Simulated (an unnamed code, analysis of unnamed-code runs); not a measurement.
# Migration in BaPdF4 (I4/mcm): V_F hop (3.1 Å), charge +1, part 3 of 4

Wanted: path and barrier of a jump of F in BaPdF4 (I4/mcm) at charge +1. The case: V_F hop (3.1 Å), in a cell of 48 host atoms with 1 F taken out.

unnamed code; plane-wave PAW DFT, r2SCAN; nudged elastic band between two relaxed defect structures at fixed charge in a uniform background.

So far: Starting point; Relaxation of the start point, charge +1; Relaxation of the end point, charge +1.

**4. Nudged elastic band, charge +1**

3 movable images are laid between the ends on straight lines. Each image feels the true force across the path and a spring force along it. The highest image is set to climb to the top of the path.

This step: plane-wave PAW DFT, r2SCAN; nudged elastic band between two relaxed defect structures at fixed charge in a uniform background.

File qp1.neb/input.yaml:

```yaml
crystal:
  lattice:
    - [6.18121815, 6.18121815, 0.0]
    - [-6.18121815, 6.18121815, 0.0]
    - [0.0, 0.0, 10.87948385]
  atoms:
    - { symbol: Ba, position: [-0.0040107, 0.0003173, 0.75228487] }
    - { symbol: Ba, position: [0.00364873, 0.49795698, 0.25046608] }
    - { symbol: Ba, position: [0.5097451, 0.00995805, 0.23896788] }
    - { symbol: Ba, position: [0.49781276, 0.49865657, 0.75231799] }
    - { symbol: Ba, position: [0.00355914, 0.00172237, 0.25033933] }
    - { symbol: Ba, position: [-0.00391013, 0.49907296, 0.75231396] }
    - { symbol: Ba, position: [0.49779429, 0.00107445, 0.75241489] }
    - { symbol: Ba, position: [0.50978822, 0.48974942, 0.23929554] }
    - { symbol: Pd, position: [0.25594108, 0.2495669, 0.49882359] }
    - { symbol: Pd, position: [0.25127649, 0.74975123, 0.00358899] }
    - { symbol: Pd, position: [0.75343212, 0.24991976, -0.00260677] }
    - { symbol: Pd, position: [0.74412588, 0.74983949, 0.49795554] }
    - { symbol: Pd, position: [0.24809896, 0.24975941, -0.00187944] }
    - { symbol: Pd, position: [0.24537595, 0.75006473, 0.50331484] }
    - { symbol: Pd, position: [0.75103493, 0.24976626, 0.50024103] }
    - { symbol: Pd, position: [0.74879592, 0.74979413, 0.00355213] }
    - { symbol: F, position: [0.09479574, 0.24986532, 0.13166009] }
    - { symbol: F, position: [0.07262999, 0.74956574, 0.62245941] }
    - { symbol: F, position: [0.58720224, 0.24981803, 0.6259472] }
    - { symbol: F, position: [0.58863114, 0.74976981, 0.13413299] }
    - { symbol: F, position: [0.08194505, 0.24964858, 0.87561245] }
    - { symbol: F, position: [0.09812358, 0.75006072, 0.36994944] }
    - { symbol: F, position: [0.5931441, 0.24974105, 0.36877146] }
    - { symbol: F, position: [0.58657594, 0.74982025, 0.87636459] }
    - { symbol: F, position: [0.40300723, 0.24985084, 0.86647848] }
    - { symbol: F, position: [0.91515347, 0.24979794, 0.37423538] }
    - { symbol: F, position: [0.90739116, 0.74972699, 0.87425194] }
    - { symbol: F, position: [0.26460684, 0.41734032, 0.37472364] }
    - { symbol: F, position: [0.24645108, 0.90987879, 0.8750023] }
    - { symbol: F, position: [0.74677624, 0.41108216, 0.87080684] }
    - { symbol: F, position: [0.74579815, 0.90983592, 0.3697441] }
    - { symbol: F, position: [0.41712797, 0.25001066, 0.12004127] }
    - { symbol: F, position: [0.39978066, 0.74995205, 0.63122617] }
    - { symbol: F, position: [0.90929842, 0.24976131, 0.62981258] }
    - { symbol: F, position: [0.91134389, 0.7497472, 0.13078278] }
    - { symbol: F, position: [0.24716312, 0.41387062, 0.62354241] }
    - { symbol: F, position: [0.25701986, 0.90822905, 0.13433497] }
    - { symbol: F, position: [0.75930582, 0.41030047, 0.12549797] }
    - { symbol: F, position: [0.74382672, 0.90961568, 0.62550252] }
    - { symbol: F, position: [0.24715074, 0.08507658, 0.62342982] }
    - { symbol: F, position: [0.2571157, 0.59137618, 0.13442922] }
    - { symbol: F, position: [0.75930706, 0.08947911, 0.12543821] }
    - { symbol: F, position: [0.74392133, 0.59012636, 0.62553423] }
    - { symbol: F, position: [0.26466702, 0.0819167, 0.37461643] }
    - { symbol: F, position: [0.24649852, 0.58952491, 0.87505895] }
    - { symbol: F, position: [0.74684103, 0.0887531, 0.87082275] }
    - { symbol: F, position: [0.74598527, 0.58977032, 0.36982118] }
total_charge: 1
basis:
  ecutwfc: 500
  xc_grid: 2
hamiltonian:
  xc: r2scan
kpoints:
  mp_grid: { grid: [1, 1, 1] }
scf:
  occupations: { method: fixed }
  max_iter: 150
output:
  forces: true
neb:
  images: 3
  f_tol: 0.05
  climbing: true
  initial_path: linear
  max_iterations: 45
  order_check: false
  final_atoms:
    - { symbol: Ba, position: [0.00032903, 0.00039066, 0.74725018] }
    - { symbol: Ba, position: [-0.00768697, 0.49786635, 0.24877943] }
    - { symbol: Ba, position: [0.48623659, 0.00988832, 0.26073684] }
[... 4 atom lines left out ...]
    - { symbol: Ba, position: [0.4862339, 0.48958172, 0.26085514] }
[... 1 atom line left out ...]
    - { symbol: Pd, position: [0.25182328, 0.74973699, 0.00154967] }
[... 1 atom line left out ...]
    - { symbol: Pd, position: [0.74488842, 0.74973058, 0.49614856] }
[... 1 atom line left out ...]
    - { symbol: Pd, position: [0.24690348, 0.74972937, 0.49590746] }
[... 1 atom line left out ...]
    - { symbol: Pd, position: [0.75065389, 0.74970616, -0.0039113] }
[... 3 atom lines left out ...]
    - { symbol: F, position: [0.40711237, 0.7497589, 0.36532492] }
[... 1 atom line left out ...]
    - { symbol: F, position: [0.08456959, 0.74969703, 0.36855801] }
[... 8 atom lines left out ...]
    - { symbol: F, position: [0.73885399, 0.9082361, 0.36543293] }
[... 5 atom lines left out ...]
    - { symbol: F, position: [0.25004297, 0.90974149, 0.12970769] }
[... 3 atom lines left out ...]
    - { symbol: F, position: [0.25011921, 0.58971923, 0.12969844] }
[... 5 atom lines left out ...]
    - { symbol: F, position: [0.73892165, 0.59117335, 0.36547382] }
```

The run is started by

```bash
$ dft run input.yaml --threads 4 --pin off --max-ram 7536MiB --backend cpu --events-out ev --progress --plain --runs-dir out
```

Numbers of over 12 decimals in the logs are rounded to 6 here.

Log:

```text
[...]
Warning: neb: disabling space-group detection — the band's intermediate images generally break the endpoint symmetry, so no spatial operation reduces the k-mesh or symmetrises the density, except that a semilocal band can use its path's symmetry ahead of [...]
[...]
parallel-image band execution: 3 concurrent image workers
NEB image 0
Crystal: 47 atoms, lattice volume = 831.355 Å³
Basis set: ecut = 500 eV, 21055 PW (Γ), exchange–correlation on 128×128×160 points (8 copies of the dense FFT grid, shifted against one another)
Bands: 267, of which v1, the nominal top of the filled ones, is band 220 counted from 1 (219 counted from 0)
Symmetry: 1 space group operations
k-points: 1
[...]
SCF iter   1: F=-128749.823506 eV  HF=-128750.970011 eV  |F-HF|=1.15e0  |Δ(HF+E_count)|=         —  Δρ=1.83e-2  dr2=2.57e0  dr2_τ=1.96e0  ethr=1.77e-3  ⟨swp⟩=4.0  Hψ=839  notcnv=0  defer=44
[...]
SCF iter  12: F=-128751.149652 eV  HF=-128751.149652 eV  |F-HF|=5.97e-9  |Δ(HF+E_count)|=   7.29e-9  Δρ=1.78e-6  dr2=2.14e-8  dr2_τ=2.18e-9  ethr=2.27e-11  ⟨swp⟩=4.0  Hψ=913  notcnv=0
SCF 1 converged in 12 iterations: F = -128751.149652 eV  dr2 = 2.14e-8
[...]
NSCF: frozen V_eff on 1 k-points
NEB image 4
SCF iter   1: F=-128749.829884 eV  HF=-128750.967456 eV  |F-HF|=1.14e0  |Δ(HF+E_count)|=         —  Δρ=1.83e-2  dr2=2.56e0  dr2_τ=1.96e0  ethr=1.77e-3  ⟨swp⟩=4.0  Hψ=839  notcnv=0  defer=44
[...]
SCF iter  12: F=-128751.149948 eV  HF=-128751.149948 eV  |F-HF|=6.48e-9  |Δ(HF+E_count)|=   6.02e-9  Δρ=1.81e-6  dr2=2.21e-8  dr2_τ=2.25e-9  ethr=2.27e-11  ⟨swp⟩=4.0  Hψ=913  notcnv=0
SCF 2 converged in 12 iterations: F = -128751.149948 eV  dr2 = 2.21e-8
[...]
NEB end point (image 0): max|allowed force component| = 1.604e-2 eV/Å (the criterion of neb.relax_end_points is 1.000e-2)
NEB end point (image 4): max|allowed force component| = 1.339e-2 eV/Å (the criterion of neb.relax_end_points is 1.000e-2)
NEB image 1
SCF iter   1: F=-128748.690732 eV  HF=-128749.862218 eV  |F-HF|=1.17e0  |Δ(HF+E_count)|=         —  Δρ=1.86e-2  dr2=2.61e0  dr2_τ=1.96e0  ethr=1.77e-3  ⟨swp⟩=4.0  Hψ=839  notcnv=0  defer=44
[...]
SCF iter  12: F=-128750.049995 eV  HF=-128750.049995 eV  |F-HF|=6.24e-9  |Δ(HF+E_count)|=   1.81e-8  Δρ=2.02e-6  dr2=2.71e-8  dr2_τ=2.94e-9  ethr=2.27e-11  ⟨swp⟩=4.0  Hψ=927  notcnv=0
SCF 3 converged in 12 iterations: F = -128750.049995 eV  dr2 = 2.71e-8
NEB image 2
SCF iter   1: F=-128748.007877 eV  HF=-128749.265336 eV  |F-HF|=1.26e0  |Δ(HF+E_count)|=         —  Δρ=1.87e-2  dr2=2.71e0  dr2_τ=1.97e0  ethr=1.77e-3  ⟨swp⟩=4.0  Hψ=871  notcnv=0  defer=45
[...]
SCF iter  12: F=-128749.424163 eV  HF=-128749.424163 eV  |F-HF|=1.53e-9  |Δ(HF+E_count)|=   2.18e-8  Δρ=1.70e-6  dr2=1.93e-8  dr2_τ=1.96e-9  ethr=2.27e-11  ⟨swp⟩=4.0  Hψ=883  notcnv=0
SCF 4 converged in 12 iterations: F = -128749.424163 eV  dr2 = 1.93e-8
NEB image 3
SCF iter   1: F=-128748.694916 eV  HF=-128749.860188 eV  |F-HF|=1.17e0  |Δ(HF+E_count)|=         —  Δρ=1.86e-2  dr2=2.61e0  dr2_τ=1.96e0  ethr=1.77e-3  ⟨swp⟩=4.0  Hψ=839  notcnv=0  defer=44
[...]
SCF iter  12: F=-128750.050064 eV  HF=-128750.050064 eV  |F-HF|=5.89e-9  |Δ(HF+E_count)|=   1.74e-8  Δρ=2.00e-6  dr2=2.61e-8  dr2_τ=2.84e-9  ethr=2.27e-11  ⟨swp⟩=4.0  Hψ=911  notcnv=0
SCF 5 converged in 12 iterations: F = -128750.050064 eV  dr2 = 2.61e-8
NEB iter   1: max|band force component| = 9.957e-1 eV/Å  barrier→ = 1.7255 eV  barrier← = 1.7258 eV  Δτ_max = 0.1967 Å  (60 SCF iters)
NEB image 1
[...]
SCF iter  12: F=-128750.341950 eV  HF=-128750.341950 eV  |F-HF|=1.15e-9  |Δ(HF+E_count)|=   2.00e-8  Δρ=1.84e-6  dr2=2.25e-8  dr2_τ=1.84e-9  ethr=2.27e-11  ⟨swp⟩=4.0  Hψ=923  notcnv=0
SCF 6 converged in 12 iterations: F = -128750.341950 eV  dr2 = 2.25e-8
NEB image 2
[...]
SCF iter  11: F=-128749.415984 eV  HF=-128749.415984 eV  |F-HF|=1.25e-8  |Δ(HF+E_count)|=   1.72e-7  Δρ=2.64e-6  dr2=4.65e-8  dr2_τ=3.95e-9  ethr=2.27e-11  ⟨swp⟩=4.0  Hψ=1151  notcnv=0
SCF 7 converged in 11 iterations: F = -128749.415984 eV  dr2 = 4.65e-8
NEB image 3
[...]
SCF iter  12: F=-128750.341358 eV  HF=-128750.341358 eV  |F-HF|=1.05e-9  |Δ(HF+E_count)|=   1.95e-8  Δρ=1.84e-6  dr2=2.25e-8  dr2_τ=1.84e-9  ethr=2.27e-11  ⟨swp⟩=4.0  Hψ=923  notcnv=0
SCF 8 converged in 12 iterations: F = -128750.341358 eV  dr2 = 2.25e-8
NEB iter   2: max|band force component| = 6.884e-1 eV/Å  barrier→ = 1.7337 eV  barrier← = 1.7340 eV  Δτ_max = 0.0973 Å  (35 SCF iters)
NEB image 1
[...]
SCF iter  11: F=-128750.467212 eV  HF=-128750.467212 eV  |F-HF|=3.96e-9  |Δ(HF+E_count)|=   1.76e-8  Δρ=9.54e-7  dr2=6.39e-9  dr2_τ=5.06e-10  ethr=2.27e-11  ⟨swp⟩=4.0  Hψ=892  notcnv=0
SCF 9 converged in 11 iterations: F = -128750.467212 eV  dr2 = 6.39e-9
NEB image 2
[...]
SCF iter  11: F=-128749.647643 eV  HF=-128749.647643 eV  |F-HF|=6.21e-9  |Δ(HF+E_count)|=   3.00e-8  Δρ=1.09e-6  dr2=8.24e-9  dr2_τ=6.39e-10  ethr=2.27e-11  ⟨swp⟩=3.0  Hψ=900  notcnv=0
SCF 10 converged in 11 iterations: F = -128749.647643 eV  dr2 = 8.24e-9
NEB image 3
[...]
SCF iter  11: F=-128750.479032 eV  HF=-128750.479032 eV  |F-HF|=4.09e-9  |Δ(HF+E_count)|=   1.69e-8  Δρ=9.43e-7  dr2=6.21e-9  dr2_τ=4.77e-10  ethr=2.27e-11  ⟨swp⟩=4.0  Hψ=808  notcnv=0
SCF 11 converged in 11 iterations: F = -128750.479032 eV  dr2 = 6.21e-9
NEB iter   3: max|band force component| = 5.635e-1 eV/Å  barrier→ = 1.5020 eV  barrier← = 1.5023 eV  Δτ_max = 0.0389 Å  (33 SCF iters)
[...]
NEB iter   4: max|band force component| = 1.174e-1 eV/Å  barrier→ = 1.4579 eV  barrier← = 1.4582 eV  CI = image 2  Δτ_max = 0.0161 Å  (27 SCF iters)
NEB image 1
[...]
SCF iter   9: F=-128750.544944 eV  HF=-128750.544944 eV  |F-HF|=3.49e-9  |Δ(HF+E_count)|=   1.07e-8  Δρ=1.30e-6  dr2=9.42e-9  dr2_τ=7.56e-10  ethr=2.27e-11  ⟨swp⟩=4.0  Hψ=879  notcnv=0
SCF 15 converged in 9 iterations: F = -128750.544944 eV  dr2 = 9.42e-9
NEB image 2
[...]
SCF iter   8: F=-128749.697439 eV  HF=-128749.697439 eV  |F-HF|=1.70e-8  |Δ(HF+E_count)|=   3.95e-8  Δρ=2.53e-6  dr2=4.21e-8  dr2_τ=4.17e-9  ethr=2.27e-11  ⟨swp⟩=4.0  Hψ=927  notcnv=0
SCF 16 converged in 8 iterations: F = -128749.697439 eV  dr2 = 4.21e-8
NEB image 3
[...]
SCF iter   9: F=-128750.552491 eV  HF=-128750.552491 eV  |F-HF|=3.59e-9  |Δ(HF+E_count)|=   1.07e-8  Δρ=1.29e-6  dr2=9.01e-9  dr2_τ=7.28e-10  ethr=2.27e-11  ⟨swp⟩=4.0  Hψ=835  notcnv=0
SCF 17 converged in 9 iterations: F = -128750.552491 eV  dr2 = 9.01e-9
NEB image 1
[...]
NEB image 3
[...]
NEB image 2
[...]
the band table was solved once a step of the walk had ended and its energy, with any forces and stress, was formed, with the checks that follow a solve (1081 applications of the Hamiltonian). They found nothing against the state; [...]
NEB iter   5: max|band force component| = 2.432e-2 eV/Å  barrier→ = 1.4522 eV  barrier← = 1.4525 eV  CI = image 2  Δτ_max = 0.0000 Å  (26 SCF iters)
NEB image 2
[...]
SCF iter   2: F=-128749.697439 eV  HF=-128749.697439 eV  |F-HF|=3.20e-10  |Δ(HF+E_count)|=   1.25e-9  Δρ=1.03e-6  dr2=9.36e-9  dr2_τ=1.15e-9  ethr=9.56e-12  ⟨swp⟩=4.0  Hψ=717  notcnv=0
SCF 18 converged in 2 iterations: F = -128749.697439 eV  dr2 = 9.36e-9
[...]
SCF converged after 2 iterations
Free energy (F): -128749.697439 eV
[...]
Internal energy: -128749.697439 eV  (E = F + TS)
E sigma→0 (E₀):  -128749.697439 eV
Fermi energy:    5.400824 eV
[...]
--- Forces (eV/Å), atoms counted from 1 ---
  atom   1  Ba    -0.00151138     0.00213301    -0.00034374
  atom   2  Ba    -0.00706846     0.00703500     0.00012166
  atom   3  Ba    -0.00275895     0.00234333    -0.00019209
  [... 4 atoms left out ...]
  atom   8  Ba     0.00307125    -0.00347784    -0.00078774
  [... 1 atom left out ...]
  atom  10  Pd     0.00066021     0.00052233    -0.00087078
  [... 1 atom left out ...]
  atom  12  Pd    -0.00067551    -0.00072599     0.00094746
  [... 3 atoms left out ...]
  atom  16  Pd     0.00682046     0.00664386     0.01093560
  [... 3 atoms left out ...]
  atom  20  F     -0.00002587    -0.00009257     0.00050293
  [... 10 atoms left out ...]
  atom  31  F     -0.00083258     0.00120739    -0.00101182
  [... 5 atoms left out ...]
  atom  37  F     -0.00105278     0.00125779     0.00115443
  [... 3 atoms left out ...]
  atom  41  F      0.00120597    -0.00117353     0.00100191
  [... 5 atoms left out ...]
  atom  47  F      0.00114691    -0.00094902    -0.00092425
  max |Σ_I F_I| component: 3.43e-3 eV/Å
--- Band table (eV) ---
[...]
this run last wrote the band of iteration 5 to <dir>
--- NEB band (5 images, 5 band iterations, 181 SCF iterations) ---
  forward barrier  = 1.452213 eV
  backward barrier = 1.452509 eV
  climbing image's point = of an order that was not read
  energies are F+E_penalty+E_count in eV, relative to image 0
  image     s (Å)  Δ vs image 0  max|band force component| (eV/Å)
      0    0.0000      0.000000                                 —
      1    0.8942      0.604708                          2.332e-2
  *   2    1.7881      1.452213                          1.840e-2
      3    2.6857      0.597161                          2.432e-2
      4    3.5835     -0.000296                                 —
  climbing-image geometry (image 2):
  cell:  # Å, volume = 831.3548 Å³
    - [6.18121815, 6.18121815, 0.0]
    - [-6.18121815, 6.18121815, 0.0]
    - [0.0, 0.0, 10.87948385]
  atoms:
    - { symbol: Ba, position: [-0.001879, -0.002321, 0.749753] }
    - { symbol: Ba, position: [-0.002047, 0.496328, 0.249714] }
    - { symbol: Ba, position: [0.497969, 0.021515, 0.249835] }
    - { symbol: Ba, position: [0.498122, 0.498527, 0.749763] }
    - { symbol: Ba, position: [-0.002058, 0.003218, 0.249689] }
    - { symbol: Ba, position: [-0.001871, 0.501809, 0.749756] }
    - { symbol: Ba, position: [0.498130, 0.001033, 0.749781] }
    - { symbol: Ba, position: [0.497968, 0.478005, 0.249951] }
    - { symbol: Pd, position: [0.247327, 0.249716, 0.503106] }
    - { symbol: Pd, position: [0.248553, 0.749752, 0.002062] }
    - { symbol: Pd, position: [0.748680, 0.249798, -0.003561] }
    - { symbol: Pd, position: [0.747598, 0.749785, 0.497501] }
    - { symbol: Pd, position: [0.240761, 0.249782, -0.006987] }
    - { symbol: Pd, position: [0.256734, 0.749823, 0.490938] }
    - { symbol: Pd, position: [0.755418, 0.249746, 0.506534] }
    - { symbol: Pd, position: [0.739330, 0.749749, 0.008504] }
    - { symbol: F, position: [0.084020, 0.249785, 0.124839] }
    - { symbol: F, position: [0.092510, 0.749709, 0.617043] }
    - { symbol: F, position: [0.596650, 0.249771, 0.635933] }
    - { symbol: F, position: [0.497964, 0.749754, 0.249710] }
    - { symbol: F, position: [0.076823, 0.249729, 0.868700] }
    - { symbol: F, position: [0.101632, 0.749807, 0.363352] }
    - { symbol: F, position: [0.589395, 0.249707, 0.383552] }
    - { symbol: F, position: [0.582203, 0.749771, 0.881447] }
    - { symbol: F, position: [0.399947, 0.249776, 0.863922] }
    - { symbol: F, position: [0.911717, 0.249755, 0.374384] }
    - { symbol: F, position: [0.903903, 0.749762, 0.882676] }
    - { symbol: F, position: [0.247767, 0.414579, 0.377694] }
    - { symbol: F, position: [0.249067, 0.909054, 0.872696] }
    - { symbol: F, position: [0.748034, 0.414211, 0.872100] }
    - { symbol: F, position: [0.750005, 0.913440, 0.371942] }
    - { symbol: F, position: [0.406343, 0.249829, 0.116370] }
    - { symbol: F, position: [0.414143, 0.749796, 0.617767] }
    - { symbol: F, position: [0.919749, 0.249757, 0.630517] }
    - { symbol: F, position: [0.894143, 0.749754, 0.136315] }
    - { symbol: F, position: [0.248319, 0.414102, 0.627468] }
    - { symbol: F, position: [0.245972, 0.913430, 0.127595] }
    - { symbol: F, position: [0.747885, 0.414624, 0.121884] }
    - { symbol: F, position: [0.747192, 0.909126, 0.626841] }
    - { symbol: F, position: [0.248319, 0.085278, 0.627422] }
    - { symbol: F, position: [0.245987, 0.586113, 0.127628] }
    - { symbol: F, position: [0.747914, 0.084963, 0.121874] }
    - { symbol: F, position: [0.747210, 0.590478, 0.626868] }
    - { symbol: F, position: [0.247806, 0.084896, 0.377653] }
    - { symbol: F, position: [0.249071, 0.590422, 0.872718] }
    - { symbol: F, position: [0.748057, 0.085386, 0.872098] }
    - { symbol: F, position: [0.750030, 0.586095, 0.371974] }
```

It took 2.8 min on 4 threads of Intel Xeon Platinum 8488C (Sapphire Rapids), shared host; peak memory 3.3 GiB.

The column dr2 measures how far the density is from self-consistency, as an energy; F and HF (Harris–Foulkes) agree once it is small.

The path, image by image:

| image | path (Å) | energy (eV) | F20: x, y, z (Å) |
| --- | --- | --- | --- |
| 0 | 0.000 | 0.0000 | -0.996, 8.273, 1.459 |
| 1 | 0.894 | 0.6047 | -1.207, 8.062, 2.003 |
| 2 | 1.788 | 1.4522 | -1.556, 7.712, 2.717 |
| 3 | 2.686 | 0.5972 | -1.907, 7.362, 3.434 |
| 4 | 3.583 | -0.0003 | -2.118, 7.151, 3.975 |

Read from the output:

* free energy: -128749.6974 eV
* barrier forward: 1.452 eV
* barrier backward: 1.453 eV
* end less start: -2.96e-4 eV
* hop length: 2.974 Å

Track of the atom that was set to move:

```
image   x (Å)  y (Å)  z (Å)  nearest neighbour  distance (Å)
    0  -0.996  8.273  1.459                 Pd         1.995
    1  -1.207  8.062  2.003                 Pd         2.362
    2  -1.556  7.712  2.717                 Ba         2.376
    3  -1.907  7.362  3.434                 Pd         2.358
    4  -2.118  7.151  3.975                 Pd         1.995
```

The band met its tolerance of 0.05 eV/Å after 5 iterations, with image 2 on top (the start counts as 0). F20, which moves farthest between the ends, has 1 Pd at 1.99 Å nearest at the start and 2 Ba at 2.38 Å at the top.

[end of part 3 of 4]

[Logs are printed without paths, hosts, clocks, repeated set-up lines and the standing remarks that a program may print on its own settings, such as how far it seeks lower states.]

[Hosts, paths, dates, database ids (printed as entryN), source tags and the programs' standing remarks are cut or masked in the printed files.]
